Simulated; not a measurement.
# AlN (P6_3mc): Na_i (void), q = 0

One charge state (0) of a interstitial in AlN (P6_3mc), run in a cell of 72 host atoms with 1 Na put in.

Main program and level: unnamed code; plane-wave PAW DFT, r2SCAN; relaxation and single points of a defect supercell.

**1. The starting structure**

The cell holds 73 atoms: 36 Al, 36 N and 1 Na. Cell: a = 9.320 Å, b = 9.320 Å, c = 9.956 Å, α = 90.0°, β = 90.0°, γ = 120.0°. It derives from AlN (space group P6_3mc). Nearest the centre at fractional (0.667, 0.667, 0.345): Na73 at 0.00 Å, Al65 at 2.03 Å, N67 at 2.03 Å, Al41 at 2.03 Å, N43 at 2.03 Å, N35 at 2.03 Å, Al33 at 2.03 Å, Al66 at 2.36 Å.

As a file:

```xyz
73
Lattice="9.3196 0.0000 0.0000 -4.6598 8.0710 0.0000 0.0000 0.0000 9.9565" Properties=species:S:1:pos:R:3 pbc="T T T"
Al    1.5533    0.8968    2.4852
Al    0.0000    1.7936    4.9743
N     1.5533    0.8968    4.3848
N     0.0000    1.7936    1.8957
Al    1.5533    0.8968    7.4634
Al    0.0000    1.7936    9.9525
N     1.5533    0.8968    9.3631
N     0.0000    1.7936    6.8739
Al    0.0000    3.5871    2.4852
Al   -1.5533    4.4839    4.9743
N     0.0000    3.5871    4.3848
N    -1.5533    4.4839    1.8957
Al    0.0000    3.5871    7.4634
Al   -1.5533    4.4839    9.9525
N     0.0000    3.5871    9.3631
N    -1.5533    4.4839    6.8739
Al   -1.5533    6.2774    2.4852
Al   -3.1065    7.1742    4.9743
N    -1.5533    6.2774    4.3848
N    -3.1065    7.1742    1.8957
Al   -1.5533    6.2774    7.4634
Al   -3.1065    7.1742    9.9525
N    -1.5533    6.2774    9.3631
N    -3.1065    7.1742    6.8739
Al    4.6598    0.8968    2.4852
Al    3.1065    1.7936    4.9743
N     4.6598    0.8968    4.3848
N     3.1065    1.7936    1.8957
Al    4.6598    0.8968    7.4634
Al    3.1065    1.7936    9.9525
N     4.6598    0.8968    9.3631
N     3.1065    1.7936    6.8739
Al    3.1065    3.5871    2.4852
Al    1.5533    4.4839    4.9743
N     3.1065    3.5871    4.3848
N     1.5533    4.4839    1.8957
Al    3.1065    3.5871    7.4634
Al    1.5533    4.4839    9.9525
N     3.1065    3.5871    9.3631
N     1.5533    4.4839    6.8739
Al    1.5533    6.2774    2.4852
Al    0.0000    7.1742    4.9743
N     1.5533    6.2774    4.3848
N     0.0000    7.1742    1.8957
Al    1.5533    6.2774    7.4634
Al    0.0000    7.1742    9.9525
N     1.5533    6.2774    9.3631
N     0.0000    7.1742    6.8739
Al    7.7663    0.8968    2.4852
Al    6.2130    1.7936    4.9743
N     7.7663    0.8968    4.3848
N     6.2130    1.7936    1.8957
Al    7.7663    0.8968    7.4634
Al    6.2130    1.7936    9.9525
N     7.7663    0.8968    9.3631
N     6.2130    1.7936    6.8739
Al    6.2130    3.5871    2.4852
Al    4.6598    4.4839    4.9743
N     6.2130    3.5871    4.3848
N     4.6598    4.4839    1.8957
Al    6.2130    3.5871    7.4634
Al    4.6598    4.4839    9.9525
N     6.2130    3.5871    9.3631
N     4.6598    4.4839    6.8739
Al    4.6598    6.2774    2.4852
Al    3.1065    7.1742    4.9743
N     4.6598    6.2774    4.3848
N     3.1065    7.1742    1.8957
Al    4.6598    6.2774    7.4634
Al    3.1065    7.1742    9.9525
N     4.6598    6.2774    9.3631
N     3.1065    7.1742    6.8739
Na    3.1065    5.3807    3.4350
```

Screening for the image-charge correction: ε∞ = (4.49, 4.49, 4.72), ε0 = (8.15, 8.15, 9.65), computed on the host (DFPT, PBEsol, on the r2SCAN cell), and a cell off the functional's own equilibrium shifts the ionic part.

The cell's shortest repeat is 9.3 Å.

The total moment is held at 1 μB.

**2. Relaxation, r2SCAN**

Each atom starts 0.05 Å or so off its site in a random direction: a symmetric start keeps its symmetry, and would miss off-centre moves and Jahn–Teller distortions. Forces are taken at one point at (¼, ¼, ¼). The electron count is odd, so at least one spin is unpaired; this run locks the moment at 1 μB.

q0_M1.relax/input.yaml reads:

```yaml
crystal:
  lattice:
    - [9.31956554, 9.0e-08, 0.0]
    - [-4.65978284, 8.07098046, 0.0]
    - [0.0, 0.0, 9.95647772]
  atoms:
    - { symbol: Al, position: [0.22222222, 0.11111111, 0.24960167] }
    - { symbol: Al, position: [0.11111111, 0.22222222, 0.49960167] }
    - { symbol: "N", position: [0.22222222, 0.11111111, 0.44039833] }
    - { symbol: "N", position: [0.11111111, 0.22222222, 0.19039833] }
    - { symbol: Al, position: [0.22222222, 0.11111111, 0.74960167] }
    - { symbol: Al, position: [0.11111111, 0.22222222, 0.99960167] }
    - { symbol: "N", position: [0.22222222, 0.11111111, 0.94039833] }
    - { symbol: "N", position: [0.11111111, 0.22222222, 0.69039833] }
    - { symbol: Al, position: [0.22222222, 0.44444444, 0.24960167] }
    - { symbol: Al, position: [0.11111111, 0.55555556, 0.49960167] }
    - { symbol: "N", position: [0.22222222, 0.44444444, 0.44039833] }
    - { symbol: "N", position: [0.11111111, 0.55555556, 0.19039833] }
    - { symbol: Al, position: [0.22222222, 0.44444444, 0.74960167] }
    - { symbol: Al, position: [0.11111111, 0.55555556, 0.99960167] }
    - { symbol: "N", position: [0.22222222, 0.44444444, 0.94039833] }
    - { symbol: "N", position: [0.11111111, 0.55555556, 0.69039833] }
    - { symbol: Al, position: [0.22222222, 0.77777778, 0.24960167] }
    - { symbol: Al, position: [0.11111111, 0.88888889, 0.49960167] }
    - { symbol: "N", position: [0.22222222, 0.77777778, 0.44039833] }
    - { symbol: "N", position: [0.11111111, 0.88888889, 0.19039833] }
    - { symbol: Al, position: [0.22222222, 0.77777778, 0.74960167] }
    - { symbol: Al, position: [0.11111111, 0.88888889, 0.99960167] }
    - { symbol: "N", position: [0.22222222, 0.77777778, 0.94039833] }
    - { symbol: "N", position: [0.11111111, 0.88888889, 0.69039833] }
    - { symbol: Al, position: [0.55555556, 0.11111111, 0.24960167] }
    - { symbol: Al, position: [0.44444444, 0.22222222, 0.49960167] }
    - { symbol: "N", position: [0.55555556, 0.11111111, 0.44039833] }
    - { symbol: "N", position: [0.44444444, 0.22222222, 0.19039833] }
    - { symbol: Al, position: [0.55555556, 0.11111111, 0.74960167] }
    - { symbol: Al, position: [0.44444444, 0.22222222, 0.99960167] }
    - { symbol: "N", position: [0.55555556, 0.11111111, 0.94039833] }
    - { symbol: "N", position: [0.44444444, 0.22222222, 0.69039833] }
    - { symbol: Al, position: [0.55555556, 0.44444444, 0.24960167] }
    - { symbol: Al, position: [0.44444444, 0.55555556, 0.49960167] }
    - { symbol: "N", position: [0.55555556, 0.44444444, 0.44039833] }
    - { symbol: "N", position: [0.44444444, 0.55555556, 0.19039833] }
    - { symbol: Al, position: [0.55555556, 0.44444444, 0.74960167] }
    - { symbol: Al, position: [0.44444444, 0.55555556, 0.99960167] }
    - { symbol: "N", position: [0.55555556, 0.44444444, 0.94039833] }
    - { symbol: "N", position: [0.44444444, 0.55555556, 0.69039833] }
    - { symbol: Al, position: [0.55555556, 0.77777778, 0.24960167] }
    - { symbol: Al, position: [0.44444444, 0.88888889, 0.49960167] }
    - { symbol: "N", position: [0.55555556, 0.77777778, 0.44039833] }
    - { symbol: "N", position: [0.44444444, 0.88888889, 0.19039833] }
    - { symbol: Al, position: [0.55555556, 0.77777778, 0.74960167] }
    - { symbol: Al, position: [0.44444444, 0.88888889, 0.99960167] }
    - { symbol: "N", position: [0.55555556, 0.77777778, 0.94039833] }
    - { symbol: "N", position: [0.44444444, 0.88888889, 0.69039833] }
    - { symbol: Al, position: [0.88888889, 0.11111111, 0.24960167] }
    - { symbol: Al, position: [0.77777778, 0.22222222, 0.49960167] }
    - { symbol: "N", position: [0.88888889, 0.11111111, 0.44039833] }
    - { symbol: "N", position: [0.77777778, 0.22222222, 0.19039833] }
    - { symbol: Al, position: [0.88888889, 0.11111111, 0.74960167] }
    - { symbol: Al, position: [0.77777778, 0.22222222, 0.99960167] }
    - { symbol: "N", position: [0.88888889, 0.11111111, 0.94039833] }
    - { symbol: "N", position: [0.77777778, 0.22222222, 0.69039833] }
    - { symbol: Al, position: [0.88888889, 0.44444444, 0.24960167] }
    - { symbol: Al, position: [0.77777778, 0.55555556, 0.49960167] }
    - { symbol: "N", position: [0.88888889, 0.44444444, 0.44039833] }
    - { symbol: "N", position: [0.77777778, 0.55555556, 0.19039833] }
    - { symbol: Al, position: [0.88888889, 0.44444444, 0.74960167] }
    - { symbol: Al, position: [0.77777778, 0.55555556, 0.99960167] }
    - { symbol: "N", position: [0.88888889, 0.44444444, 0.94039833] }
    - { symbol: "N", position: [0.77777778, 0.55555556, 0.69039833] }
    - { symbol: Al, position: [0.88888889, 0.77777778, 0.24960167] }
    - { symbol: Al, position: [0.77777778, 0.88888889, 0.49960167] }
    - { symbol: "N", position: [0.88888889, 0.77777778, 0.44039833] }
    - { symbol: "N", position: [0.77777778, 0.88888889, 0.19039833] }
    - { symbol: Al, position: [0.88888889, 0.77777778, 0.74960167] }
    - { symbol: Al, position: [0.77777778, 0.88888889, 0.99960167] }
    - { symbol: "N", position: [0.88888889, 0.77777778, 0.94039833] }
    - { symbol: "N", position: [0.77777778, 0.88888889, 0.69039833] }
    - { symbol: Na, position: [0.666667, 0.666667, 0.345] }
  host:
    repeats: [3, 3, 2]
    atoms:
      - { symbol: Al, position: [0.66666667, 0.33333333, 0.49920333] }
      - { symbol: Al, position: [0.33333333, 0.66666667, 0.99920333] }
      - { symbol: "N", position: [0.66666667, 0.33333333, 0.88079667] }
      - { symbol: "N", position: [0.33333333, 0.66666667, 0.38079667] }
basis:
  ecutwfc: 500
  xc_grid: 2
hamiltonian:
  xc: r2scan
  pseudopotentials: { kind: paw, paw: { folder: soft_1 } }
kpoints:
  mp_grid: { grid: [1, 1, 1], shift: [0.25, 0.25, 0.25] }
magnetization:
  spin_polarized: true
  initial_magnetization: 1
  spin_locking: { lock_magnetization: hard }
scf:
  occupations: { method: fixed }
  max_iter: 100
output:
  forces: true
  charged_corrections:
    epsilon: [4.49, 4.49, 4.72]
    static_epsilon: [8.15, 8.15, 9.65]
    defect_position: [0.666667, 0.666667, 0.345]
relax:
  f_tol: 0.02
  max_steps: 80
  random_displacement: { amplitude: 0.05, seed: 4541 }
checkpoint:
  write: "../q0_M1.relax.run"
  compress: false
  write_wavefunctions: true
  write_every: 100000
```

Started as:

```
dft run input.yaml --threads 4 --pin off --max-ram 7536MiB --backend cpu --events-out ev --progress --plain --runs-dir out
```

Numbers of over 12 decimals in the logs are rounded to 6 here.

Output:

```text
[... repeated set-up lines and file paths are left out, and long positions are rounded to six places ...]
Warning: This run holds its total moment fixed (magnetization.spin_locking.lock_magnetization: hard) and mixes its density by anderson or broyden (scf.mixing.algorithm, typed or taken by auto). [...]
Engine: dft, aarch64-unknown-linux-gnu
Pseudopotentials: kind: paw
Pseudopotential: Al, paw, valence charge 3, recommended cutoff 500 eV (meta_gga), soft_1/Al.paw
Pseudopotential: N, paw, valence charge 5, recommended cutoff 500 eV (meta_gga), soft_1/N.paw
Pseudopotential: Na, paw, valence charge 9, recommended cutoff 500 eV (meta_gga), soft_1/Na.paw
Functional definition: r2SCAN
  parameter k0 = 0.174
  parameter k1 = 0.065
  parameter a1 = 4.9479
  exchange = r2scan_x(k0 = k0, k1 = k1, a1 = a1)
  correlation = r2scan_c
Crystal: 73 atoms, lattice volume = 748.907 Å³
Basis set: ecut = 500 eV, 18913 PW (Γ), exchange–correlation on 144×144×150 points (8 copies of the dense FFT grid, shifted against one another)
Bands: 222, of which v1, the nominal top of the filled ones, is band 149 counted from 1 (148 counted from 0)
Symmetry: 1 space group operations
k-points: 1
Non-local potential: Al, projectors of the file, l = 0: 2, l = 1: 2, l = 2: 1
Non-local potential: N, projectors of the file, l = 0: 2, l = 1: 2, l = 2: 1
Non-local potential: Na, projectors of the file, l = 0: 3, l = 1: 2, l = 2: 1
PAW form: soft (Blöchl's): semilocal exchange-correlation on the pseudo side does not see the compensation charge
PAW frozen core: Al, regenerated for the run's functional (the file was generated under x = pbe(κ = 0.804, μ = 0.219515), c = pbe(β = 0.066725))
PAW frozen core: N, regenerated for the run's functional (the file was generated under x = pbe(κ = 0.804, μ = 0.219515), c = pbe(β = 0.066725))
PAW frozen core: Na, regenerated for the run's functional (the file was generated under x = pbe(κ = 0.804, μ = 0.219515), c = pbe(β = 0.066725))
PAW one-centre angular grid: Al, 302 points (default); XC on 160 Gauss nodes
PAW one-centre angular grid: N, 302 points (default); XC on 160 Gauss nodes
PAW one-centre angular grid: Na, 302 points (default); XC on 317 of its mesh's 2451 points in the sphere
Initial density: superposition of atomic densities (chi_scale 0.1, normalization cell, long waves kept (reshape's long-wave potential 0.36 eV rms))
Starting moments: Σ|m| = 1 μB on 73 of 73 sites
Initial wavefunctions: pseudopotential atomic-orbital guess
Functional: x = r2scan, c = r2scan; τ floored in thin density (d = 2e-4 eV/Å³)
SCF iter   1: F=—  HF=-34940.084128 eV  |F-HF|=—  |Δ(HF+E_count)|=         —  Δρ=6.72e-2 (↑6.72e-2 ↓6.69e-2)  dr2=1.69e2  dr2_τ=4.82e0  dr2_m=4.72e-2  M=1.000 μB ∫|m|=1.004 μB  β_m=1.20  ethr=3.10e-3  ⟨swp⟩=4.0  Hψ=1436  notcnv=0  defer=140
preconditioner: auto → Resta (q_TF=auto, 2.339 Å⁻¹)  ε∞=3.3  [insulator: Δε(μ)=0.465 eV  Ē_g=15.214 eV  n_scr=162 (ndim 8)  ℏωp=23.1 eV  f_vac=0.000  ε∞_Penn≈3.3]
spin=Collinear: Resta preconditioning applied to the charge; magnetization (m = ρ↑ − ρ↓) channel mixes plain (no charge-response kernel on spin).
SCF iter   2: F=—  HF=-34907.136022 eV  |F-HF|=—  |Δ(HF+E_count)|=    3.29e1  Δρ=3.51e-2 (↑3.51e-2 ↓3.51e-2)  dr2=4.80e1  dr2_τ=3.75e-1  dr2_m=4.38e-2  M=1.000 μB ∫|m|=1.115 μB  β_m=1.20  ethr=3.10e-3  ⟨swp⟩=3.0  Hψ=775  notcnv=0  defer=142  κ⁻¹=1.0e0(r=1)
SCF iter   3: F=—  HF=-34900.794178 eV  |F-HF|=—  |Δ(HF+E_count)|=    6.34e0  Δρ=1.78e-2 (↑1.78e-2 ↓1.78e-2)  dr2=6.92e0  dr2_τ=1.90e0  dr2_m=2.69e-2  M=1.000 μB ∫|m|=1.189 μB  β_m=1.20  ethr=3.10e-3  ⟨swp⟩=3.0  Hψ=1095  notcnv=0  defer=139  κ⁻¹=7.9e-2(r=2)
SCF iter   4: F=—  HF=-34902.511096 eV  |F-HF|=—  |Δ(HF+E_count)|=    1.72e0  Δρ=1.23e-2 (↑1.21e-2 ↓1.23e-2)  dr2=2.30e0  dr2_τ=3.27e-2  dr2_m=4.37e-3  M=1.000 μB ∫|m|=1.103 μB  β_m=1.20  ethr=2.33e-3  ⟨swp⟩=3.5  Hψ=615  notcnv=0  defer=142  κ⁻¹=2.4e-2(r=3)
SCF iter   5: F=—  HF=-34902.685671 eV  |F-HF|=—  |Δ(HF+E_count)|=   1.75e-1  Δρ=6.11e-3 (↑6.11e-3 ↓5.95e-3)  dr2=7.20e-1  dr2_τ=8.25e-3  dr2_m=1.89e-3  M=1.000 μB ∫|m|=1.095 μB  β_m=1.20  ethr=7.73e-4  ⟨swp⟩=2.0  Hψ=471  notcnv=0  defer=139  κ⁻¹=4.3e-3(r=4)
SCF iter   6: F=—  HF=-34902.664923 eV  |F-HF|=—  |Δ(HF+E_count)|=   2.07e-2  Δρ=2.73e-3 (↑2.64e-3 ↓2.73e-3)  dr2=2.29e-1  dr2_τ=1.73e-3  dr2_m=4.95e-4  M=1.000 μB ∫|m|=1.113 μB  β_m=1.20  ethr=2.42e-4  ⟨swp⟩=2.5  Hψ=420  notcnv=0  defer=143  κ⁻¹=1.1e-3(r=5)
SCF iter   7: F=—  HF=-34902.727607 eV  |F-HF|=—  |Δ(HF+E_count)|=   6.27e-2  Δρ=2.14e-3 (↑2.14e-3 ↓8.10e-4)  dr2=1.56e-1  dr2_τ=4.59e-4  dr2_m=9.27e-3  M=1.000 μB ∫|m|=1.118 μB  β_m=1.20  ethr=7.72e-5  ⟨swp⟩=3.5  Hψ=533  notcnv=0  defer=143  κ⁻¹=1.1e-4(r=6)
SCF iter   8: F=—  HF=-34902.734894 eV  |F-HF|=—  |Δ(HF+E_count)|=   7.29e-3  Δρ=1.36e-3 (↑1.36e-3 ↓5.87e-4)  dr2=6.22e-2  dr2_τ=2.01e-4  dr2_m=2.76e-3  M=1.000 μB ∫|m|=1.105 μB  β_m=1.20  ethr=5.24e-5  ⟨swp⟩=2.5  Hψ=494  notcnv=0  defer=143  κ⁻¹=3.1e-5(r=7)
SCF iter   9: F=—  HF=-34902.731896 eV  |F-HF|=—  |Δ(HF+E_count)|=   3.00e-3  Δρ=5.32e-4 (↑5.32e-4 ↓4.58e-4)  dr2=6.95e-3  dr2_τ=6.82e-5  dr2_m=1.38e-4  M=1.000 μB ∫|m|=1.098 μB  β_m=1.20  ethr=2.09e-5  ⟨swp⟩=3.0  Hψ=526  notcnv=0  defer=143  κ⁻¹=1.2e-5(r=8)
[...]
relax step   4: F+E_penalty+E_count = -34907.21551383 eV  Δ(F+E_penalty+E_count) = -3.409e-1 eV  max|allowed force component| = 1.440e0 eV/Å  Δτ_max = 0.1702 Å  (8 SCF iters, dr2 threshold 1.00e-4 eV, accepted)
relax step   5: F+E_penalty+E_count = -34907.38967750 eV  Δ(F+E_penalty+E_count) = -1.742e-1 eV  max|allowed force component| = 4.036e-1 eV/Å  Δτ_max = 0.1473 Å  (7 SCF iters, dr2 threshold 1.00e-4 eV, accepted)
relax step   6: F+E_penalty+E_count = -34907.42658294 eV  Δ(F+E_penalty+E_count) = -3.691e-2 eV  max|allowed force component| = 8.880e-2 eV/Å  Δτ_max = 0.0497 Å  (7 SCF iters, dr2 threshold 1.28e-5 eV, accepted)
relax step   7: F+E_penalty+E_count = -34907.43049145 eV  Δ(F+E_penalty+E_count) = -3.909e-3 eV  max|allowed force component| = 3.116e-2 eV/Å  Δτ_max = 0.0077 Å  (8 SCF iters, dr2 threshold 4.93e-7 eV, accepted)
[...]
relax step   8: F+E_penalty+E_count = -34907.43071638 eV  Δ(F+E_penalty+E_count) = -2.249e-4 eV  max|allowed force component| = 4.089e-3 eV/Å  Δτ_max = 0.0019 Å  (7 SCF iters, accepted)
NSCF: frozen V_eff on 1 k-points
the band table was solved once a step of the walk had ended and its energy, with any forces and stress, was formed, with the checks that follow a solve (2384 applications of the Hamiltonian). They found nothing against the state; [...]
iter 1 solved again at ethr=1.81e-12 eV; its pass at ethr=3.10e-3 eV (dr2=5.38e-9 eV) is discarded
SCF iter   1: F=—  HF=-34907.430716 eV  |F-HF|=—  |Δ(HF+E_count)|=         —  Δρ=5.16e-7 (↑5.16e-7 ↓4.71e-7)  dr2=5.39e-9  dr2_τ=7.96e-11  dr2_m=5.14e-11  M=1.000 μB ∫|m|=1.099 μB  β_m=1.20  ethr=1.81e-12  ⟨swp⟩=2.0  Hψ=1530  notcnv=0
SCF iter   2: F=-34907.430716 eV  HF=-34907.430716 eV  |F-HF|=7.49e-10  |Δ(HF+E_count)|=  9.31e-10  Δρ=3.68e-7 (↑3.61e-7 ↓3.68e-7)  dr2=3.08e-9  dr2_τ=3.91e-11  dr2_m=2.00e-12  M=1.000 μB ∫|m|=1.099 μB  ethr=1.81e-12  ⟨swp⟩=2.0  Hψ=671  notcnv=0
SCF 9 converged in 2 iterations: F = -34907.430716 eV  dr2 = 3.08e-9
NSCF: frozen V_eff on 1 k-points
the band table was solved once a step of the walk had ended and its energy, with any forces and stress, was formed, with the checks that follow a solve (1593 applications of the Hamiltonian). They found nothing against the state; [...]
SCF converged after 2 iterations
Stability not checked: this state was not tested for a lower state beside it, because the mixer in use, unlike msr1, does not test its closes by its own steps (another_mixer; see scf.mixing.algorithm and scf.lower_state_search)
Magnetization: 1.0000 μB (149.0000 up, 148.0000 down)
Absolute magnetization: 1.1028 μB (∫|ρ↑−ρ↓|, with the PAW one-centre terms)
Spin contamination: 0.0034 ħ² per cell (⟨S²⟩ above its minimum at these occupations)
Per-site moments (μB) at R_I (Å): [(2.6586815977067438e-5, 0.773498), (0.000261933, 0.780694), (0.00313933, 0.775248), [... 70 left out ...]
Free energy (F): -34907.430716 eV
Harris-Foulkes:  -34907.430716 eV  (|F-HF|=7.49e-10)
Internal energy: -34907.430716 eV  (E = F + TS)
E sigma→0 (E₀):  -34907.430716 eV
Fermi energy:    11.601336 (↑ 11.601336, ↓ 6.860517) eV
--- Per-component energies (eV) ---
  E_band       = 275.959693
  E_kinetic    = 5811.689061
  E_local      = -9277.729955  (includes V_loc(G=0)·N_el)
  E_nonlocal   = 1855.035046
  E_hartree    = 3480.327664
  E_xc         = -3508.921770
  E_vxc        = -4305.880198  (∫ρ·V_xc dr)
  E_paw        = -22078.401588  (= ΣΔE_a)
  E_vpaw       = -998.509706  (= ΣTr[D̂ρ^β])
  E_aug_tail   = 0.000360  (compensation charges beyond the density's cutoff)
  E_vtau       = 230.699604  (kinetic-family band-sum trace: ∫τ·v_τ [+ j·A + Jᵃ·Aᵃ] dr)
  E_ewald      = -11186.175043
  E_core_change = -3.254492  (= ΣΔE_core)
  E_smearing   = -0.000000  (= −TS)
  E_closure    = 0.000000  (closes the sum)
  Σ components = -34907.430716   (vs F -34907.430716, Δ=0.00e0)
--- Forces (eV/Å), atoms counted from 1 ---
  atom   1  Al     0.00072245    -0.00037875     0.00118344
  atom   2  Al     0.00139151    -0.00037268    -0.00128289
  [... 30 atoms left out ...]
  atom  33  Al    -0.00038982     0.00138889    -0.00209045
  [... 1 atom left out ...]
  atom  35  N      0.00096778    -0.00026657     0.00024009
  [... 5 atoms left out ...]
  atom  41  Al     0.00065116    -0.00262497    -0.00390720
  [... 1 atom left out ...]
  atom  43  N      0.00051190     0.00005328     0.00204006
  [... 16 atoms left out ...]
  atom  60  N     -0.00056955     0.00154498     0.00136139
  [... 4 atoms left out ...]
  atom  65  Al    -0.00107156    -0.00197891    -0.00385745
  atom  66  Al     0.00029435    -0.00011603    -0.00201368
  atom  67  N     -0.00063500    -0.00030087     0.00372579
  atom  68  N      0.00041854    -0.00115039     0.00182114
  [... 4 atoms left out ...]
  atom  73  Na    -0.00073604    -0.00005157     0.00195982
  max |Σ_I F_I| component: 2.71e-2 eV/Å
--- Band table (eV) ---
  k-point 0 ↑: bands = ["-45.9404", "-16.5697", "-16.5676", "-16.4757", [... 214 left out ...] "18.0050", "18.3632", "18.5342", "18.5437"]
  k-point 0 ↓: bands = ["-45.9379", "-16.5681", "-16.5660", "-16.4664", [... 214 left out ...] "18.0363", "18.3922", "18.5600", "18.6193"]
--- Relaxed structure (8 steps of the walk, 8 accepted, 0 SCFs on fresh bases) ---
  F+E_penalty+E_count = -34907.43071638 eV   max|allowed force component| = 4.089e-3 eV/Å
  atoms:
    - { symbol: Al, position: [0.221627, 0.110334, 0.250327] }
    - { symbol: Al, position: [0.110175, 0.221818, 0.500301] }
    [... 30 atoms left out ...]
    - { symbol: Al, position: [0.543638, 0.421655, 0.237691] }
    [... 1 atom left out ...]
    - { symbol: N, position: [0.548827, 0.432086, 0.431930] }
    [... 5 atoms left out ...]
    - { symbol: Al, position: [0.544044, 0.788243, 0.237650] }
    [... 1 atom left out ...]
    - { symbol: N, position: [0.549251, 0.783185, 0.431955] }
    [... 16 atoms left out ...]
    - { symbol: N, position: [0.776475, 0.555363, 0.189581] }
    [... 4 atoms left out ...]
    - { symbol: Al, position: [0.910360, 0.788243, 0.237734] }
    - { symbol: Al, position: [0.773603, 0.881059, 0.509745] }
    - { symbol: N, position: [0.899799, 0.782888, 0.431941] }
    - { symbol: N, position: [0.776566, 0.886569, 0.189531] }
    [... 4 atoms left out ...]
    - { symbol: Na, position: [0.665956, 0.665974, 0.336036] }
```

Wall time 4.2 min (4 threads of Arm Neoverse V2, shared host); peak memory 2.7 GiB; 16 min of CPU time.

(Part 1 of 2 ends here.)

[Logs are printed without paths, hosts, clocks, repeated set-up lines and the standing remarks that a program may print on its own settings, such as how far it seeks lower states.]

[Hosts, paths, dates, database ids (printed as entryN), source tags and the programs' standing remarks are cut or masked in the printed files.]

[A defect's name tells the site on which it was built; relaxed atoms can leave that site.]

[For some hosts the program warned that the k-mesh of the response run may be too coarse for force constants and the static dielectric constant; such warnings are not shown here.]
